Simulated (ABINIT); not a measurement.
# CsI (Pm-3m): G0W0 with ABINIT, start to end

Wanted: ground state, empty states, screening and self-energy for CsI (Pm-3m).

Calculated with ABINIT 10.8.3; PBE and many-body steps on it, plane waves.

Report form: the programs' logs are mostly left out.

**1. The structure**

The structure is cubic, space group Pm-3m (No. 221). Conventional cell: a = 4.567 Å, b = 4.567 Å, c = 4.567 Å, α = 90.00°, β = 90.00°, γ = 90.00°. Cs has 8 I at 3.95 Å nearest. I has 8 Cs at 3.95 Å nearest. Farther neighbours and most contacts between anions are not listed.

Coordinates:

```cif
data_structure
_symmetry_space_group_name_H-M 'Pm-3m'
_symmetry_Int_Tables_number 221
_cell_length_a 4.5667
_cell_length_b 4.5667
_cell_length_c 4.5667
_cell_angle_alpha 90.000
_cell_angle_beta 90.000
_cell_angle_gamma 90.000
_cell_volume 95.24
loop_
_atom_site_label
_atom_site_type_symbol
_atom_site_symmetry_multiplicity
_atom_site_Wyckoff_symbol
_atom_site_fract_x
_atom_site_fract_y
_atom_site_fract_z
_atom_site_occupancy
Cs1 Cs 1 a 0.00000 0.00000 0.00000 1
I1 I 1 b 0.50000 0.50000 0.50000 1
```

The cell and positions come from the Crystallography Open Database and are kept as given unless a step says otherwise.

**2. Ground state**

This step: ABINIT 10.8.3; DFT, PBE with spin-orbit coupling, plane waves, norm-conserving pseudopotentials.

The ground-state density comes first.

File run.abi:

```
acell 3*1.0 Angstrom
rprim 
  4.566700000000 0.000000000000 0.000000000000
  0.000000000000 4.566700000000 0.000000000000
  0.000000000000 0.000000000000 4.566700000000
ntypat 2
znucl 55 53
natom 2
typat 1 2
xred 
  0.000000000000 0.000000000000 0.000000000000
  0.500000000000 0.500000000000 0.500000000000
pp_dirpath "pseudos"
pseudos "Cs.upf, I.upf"
ecut 31
nspinor 2
ngkpt 4 4 4
nshiftk 1
shiftk 0 0 0
kptopt 1
chksymbreak 0
nband 26
occopt 1
tolvrs 1e-10
nstep 60
prtwf 0
optforces 0
optstress 0
indata_prefix "in"
outdata_prefix "out"
tmpdata_prefix "tmp"
```

Started as:

```sh
OMP_NUM_THREADS=1 mpirun -n 4 abinit run.abi > log
```

Run time: 46 s. Hardware: 4 MPI ranks of Arm Neoverse V2, shared host; peak memory 0.39 GiB; 3 min of CPU time.

Numbers from this step:

```yaml
total_energy: -991.8646 eV
gap: 3.638 eV
k_of_the_valence_top: 0, 0, 0
k_of_the_conduction_bottom: 0, 0, 0
least_direct_gap: 3.638 eV
```

The gap is direct, at Γ.

**3. Bands along the symmetry lines**

The cheap functional maps the bands first; the places of the edges decide which points the dearer methods must see.

File run.abi:

```
acell 3*1.0 Angstrom
rprim 
  4.566700000000 0.000000000000 0.000000000000
  0.000000000000 4.566700000000 0.000000000000
  0.000000000000 0.000000000000 4.566700000000
ntypat 2
znucl 55 53
natom 2
typat 1 2
xred 
  0.000000000000 0.000000000000 0.000000000000
  0.500000000000 0.500000000000 0.500000000000
pp_dirpath "pseudos"
pseudos "Cs.upf, I.upf"
ecut 31
nspinor 2
iscf -2
irdden 1
kptopt 0
nkpt 26
kpt 
  0.00000000 0.00000000 0.00000000
  0.00000000 0.12500000 0.00000000
  0.00000000 0.25000000 0.00000000
  0.00000000 0.37500000 0.00000000
  0.00000000 0.50000000 0.00000000
  0.12500000 0.50000000 0.00000000
  0.25000000 0.50000000 0.00000000
  0.37500000 0.50000000 0.00000000
  0.50000000 0.50000000 0.00000000
  0.37500000 0.37500000 0.00000000
  0.25000000 0.25000000 0.00000000
  0.12500000 0.12500000 0.00000000
  0.00000000 0.00000000 0.00000000
  0.12500000 0.12500000 0.12500000
  0.25000000 0.25000000 0.25000000
  0.37500000 0.37500000 0.37500000
  0.50000000 0.50000000 0.50000000
  0.37500000 0.50000000 0.37500000
  0.25000000 0.50000000 0.25000000
  0.12500000 0.50000000 0.12500000
  0.00000000 0.50000000 0.00000000
  0.50000000 0.50000000 0.50000000
  0.50000000 0.50000000 0.37500000
  0.50000000 0.50000000 0.25000000
  0.50000000 0.50000000 0.12500000
  0.50000000 0.50000000 0.00000000
istwfk *1
nband 32
nbdbuf 6
tolwfr 1e-08
nstep 40
prtwf 0
prtvol 0
indata_prefix "in"
outdata_prefix "out"
tmpdata_prefix "tmp"
```

Run time: 82 s. Hardware: 4 MPI ranks; peak memory 0.41 GiB; 5.5 min of CPU time.

Numbers from this step:

```yaml
gap: 3.638 eV
k_of_the_valence_top: 0, 0, 0
k_of_the_conduction_bottom: 0, 0, 0
least_direct_gap: 3.638 eV
```

The gap is 3.638 eV, as in the run before at this level.

The electronic bands at the labelled points (eV, zero at the top of the highest filled band; v1 is the highest filled band, c1 the lowest empty one):

```csv
point,v4,v3,v2,v1,c1,c2,c3,c4
Γ,0.00,0.00,0.00,0.00,3.64,3.64,3.94,3.94
halfway,-0.51,-0.51,-0.09,-0.09,4.31,4.31,4.75,4.75
X,-0.71,-0.71,-0.18,-0.18,4.97,4.97,6.24,6.24
halfway,-0.83,-0.83,-0.22,-0.22,4.71,4.71,5.28,5.28
M,-0.90,-0.90,-0.12,-0.12,4.01,4.01,4.69,4.69
halfway,-0.72,-0.72,-0.21,-0.21,4.77,4.77,4.99,4.99
Γ,0.00,0.00,0.00,0.00,3.64,3.64,3.94,3.94
halfway,-0.73,-0.73,-0.65,-0.65,5.68,5.68,5.78,5.78
R,-1.32,-1.32,-1.32,-1.32,6.63,6.63,7.07,7.07
halfway,-0.98,-0.98,-0.57,-0.57,5.25,5.25,5.59,5.59
X,-0.71,-0.71,-0.18,-0.18,4.97,4.97,6.24,6.24
jump to R,-1.32,-1.32,-1.32,-1.32,6.63,6.63,7.07,7.07
halfway,-1.11,-1.11,-0.82,-0.82,5.11,5.11,6.11,6.11
M,-0.90,-0.90,-0.12,-0.12,4.01,4.01,4.69,4.69
```

**4. Empty states on the mesh, 2×2×2 mesh, 118 bands**

The sums over transitions need many empty states on a uniform mesh; this step solves for them.

File run.abi:

```
acell 3*1.0 Angstrom
rprim 
  4.566700000000 0.000000000000 0.000000000000
  0.000000000000 4.566700000000 0.000000000000
  0.000000000000 0.000000000000 4.566700000000
ntypat 2
znucl 55 53
natom 2
typat 1 2
xred 
  0.000000000000 0.000000000000 0.000000000000
  0.500000000000 0.500000000000 0.500000000000
pp_dirpath "pseudos"
pseudos "Cs.upf, I.upf"
ecut 31
nspinor 2
ngkpt 2 2 2
nshiftk 1
shiftk 0 0 0
kptopt 1
chksymbreak 0
iscf -2
irdden 1
istwfk *1
nband 118
nbdbuf 10
tolwfr 1e-09
nstep 60
prtvol 0
indata_prefix "in"
outdata_prefix "out"
tmpdata_prefix "tmp"
```

Run time: 70 s. Hardware: 4 MPI ranks; peak memory 0.41 GiB; 4.7 min of CPU time.

Numbers from this step:

```
gap                                                           : 3.638 eV
k of the valence top                                          : 0, 0, 0
k of the conduction bottom                                    : 0, 0, 0
least direct gap                                              : 3.638 eV
k points computed                                             : 4
lowest point of the top converged band, above the valence top : 29.52 eV
```

On this mesh the gap is 3.638 eV.

**5. Screening, 2×2×2 mesh, 108 bands, screening to 98 eV**

The RPA dielectric matrix is built and inverted for each q.

This step: RPA screening on PBE with spin-orbit coupling, plane waves, norm-conserving pseudopotentials.

Changes to run.abi since step 4:

```diff
@@ -21,10 +21,11 @@
 chksymbreak 0
-iscf -2
-irdden 1
 istwfk *1
-nband 118
-nbdbuf 10
-tolwfr 1e-09
-nstep 60
-prtvol 0
+occopt 1
+irdwfk 1
+optdriver 3
+nband 108
+ecuteps 3.6
+inclvkb 0
+awtr 1
+symchi 1
 indata_prefix "in"
```

It took 8.9 s on 4 MPI ranks; peak memory 0.93 GiB.

Numbers from this step:

- ε∞ with local fields, on this mesh, along the program's q direction: 3.503
- the same without local fields: 4.140
- plasma frequency: 15.22 eV
- plane waves in the screening matrix: 203

Local fields lower ε∞ by 15 %. On a Γ-centred mesh this coarse the value itself is usually too large, while a short band sum pulls it down.

**6. Self-energy, 2×2×2 mesh, 108 bands, screening to 98 eV**

The self-energy is evaluated for the states that the input lists, and the levels follow from it, in one-shot runs by the linearised quasiparticle equation.

This step: G0W0 on PBE with spin-orbit coupling, plane waves, norm-conserving pseudopotentials.

Changes to run.abi since step 5:

```diff
@@ -24,8 +24,15 @@
 irdwfk 1
-optdriver 3
+optdriver 4
 nband 108
+gwcalctyp 0
+ecutsigx 31
+symsigma 0
+nkptgw 1
+kptgw 
+  0.0000000000 0.0000000000 0.0000000000
+bdgw 
+  13 22
 ecuteps 3.6
-inclvkb 0
-awtr 1
-symchi 1
+irdscr 1
+ppmodel 1
 indata_prefix "in"
```

Run time: 12 s. Hardware: 4 MPI ranks; peak memory 0.96 GiB; 47 s of CPU time.

Numbers from this step:

- G0W0 gap on the points computed: 5.154 eV
- starting gap on the mesh: 3.638 eV
- k of the valence top: 0, 0, 0
- k of the conduction bottom: 0, 0, 0
- Z at the valence top: 0.805
- Z at the conduction bottom: 0.838
- least direct G0W0 gap on the computed points: 5.154 eV

The gap on the mesh goes from 3.64 eV to 5.15 eV, a correction of +1.52 eV.

Limits: finite bands, cutoff and mesh; screening head approximate; coarse k mesh. v1 is the top filled band, c1 the lowest empty one. The levels before and after the correction (eV, zero at the valence-band top of each column):

```csv
,conduction bottom,valence top
Kohn-Sham,3.64,0.00
G0W0,5.15,0.00
```

|  | level | energy (eV) |
| --- | --- | --- |
| Kohn-Sham | Γ v4 | 0.000 |
| Kohn-Sham | Γ v3 | 0.000 |
| Kohn-Sham | Γ v2 | 0.000 |
| Kohn-Sham | Γ v1 | 0.000 |
| Kohn-Sham | Γ c1-c2 | 3.638 |
| Kohn-Sham | Γ c3-c6 | 3.942 |
| G0W0 | Γ v4 | -0.012 |
| G0W0 | Γ v3 | 0.000 |
| G0W0 | Γ v2 | -0.028 |
| G0W0 | Γ v1 | -0.010 |
| G0W0 | Γ c1-c2 | 5.154 |
| G0W0 | Γ c3-c6 | 5.455 |

**7. Where the time went**

Times are wall times on 4 MPI ranks of Arm Neoverse V2, shared host, good to a factor of about two.

```
                          step   time  share  memory (GiB)
                  ground state   46 s   21 %          0.39
bands along the symmetry lines   82 s   38 %          0.41
      empty states on the mesh   70 s   32 %          0.41
                     screening  8.9 s    4 %          0.93
                   self-energy   12 s    5 %          0.96
```

**8. Results**

| Property | Result |
| --- | --- |
| PBE gap | 3.64 eV, direct |
| G0W0 gap on the mesh | 5.15 eV |
| GW settings | 2×2×2 mesh, 108 bands, screening to 98 eV, Godby-Needs plasmon pole |
| known limits | not at the basis limit; screening head approximate; coarse k mesh |

**Reading.** G0W0 moves the gap on the mesh from 3.64 eV to 5.15 eV (+1.52 eV), with Z of 0.81 and 0.84 at the edges. Local fields lower the RPA ε∞ on this mesh from 4.14 to 3.50; a Γ-centred mesh this coarse tends to raise both, most where the direct gap is narrow, while a short band sum lowers them. Only 1 of the mesh's irreducible points was corrected, so a valley elsewhere could overtake. Bands and cutoff are finite, so the gap is not at the basis limit. The miss can reach some tenths of an eV and take either sign; the mesh is an error of its own. In the G0W0 run levels were corrected at 1 k point alone, so a gap called «on the mesh» is the least over those, and an edge elsewhere would be missed. The 2×2×2 mesh is coarse for this cell, which bears on the long-range parts of exchange and screening. The long-wavelength limit of the screening leaves out the non-local commutator, which shifts ε∞.

[Paths, hosts, dates, memory and timing lines, banners, echoed tables and standing remarks are left out of the program output.]

[Logs are printed without paths, hosts, clocks, repeated set-up lines and the standing remarks that a program may print on its own settings, such as how far it seeks lower states.]

[Runs of the session that timed out or met a known fault of the program may be left out.]

[Hosts, paths, dates, database ids (printed as entryN), source tags and the programs' standing remarks are cut or masked in the printed files.]

[G0W0 gaps are taken among the corrected bands and points alone; a level outside them can change the order at an edge.]

[Where the unnamed code stands beside ABINIT at settings called matched, ABINIT's density can come from a denser mesh and the files from another edition; pairs whose starting gaps differed by over 0.03 eV were left out, so agreement reads better than it is.]
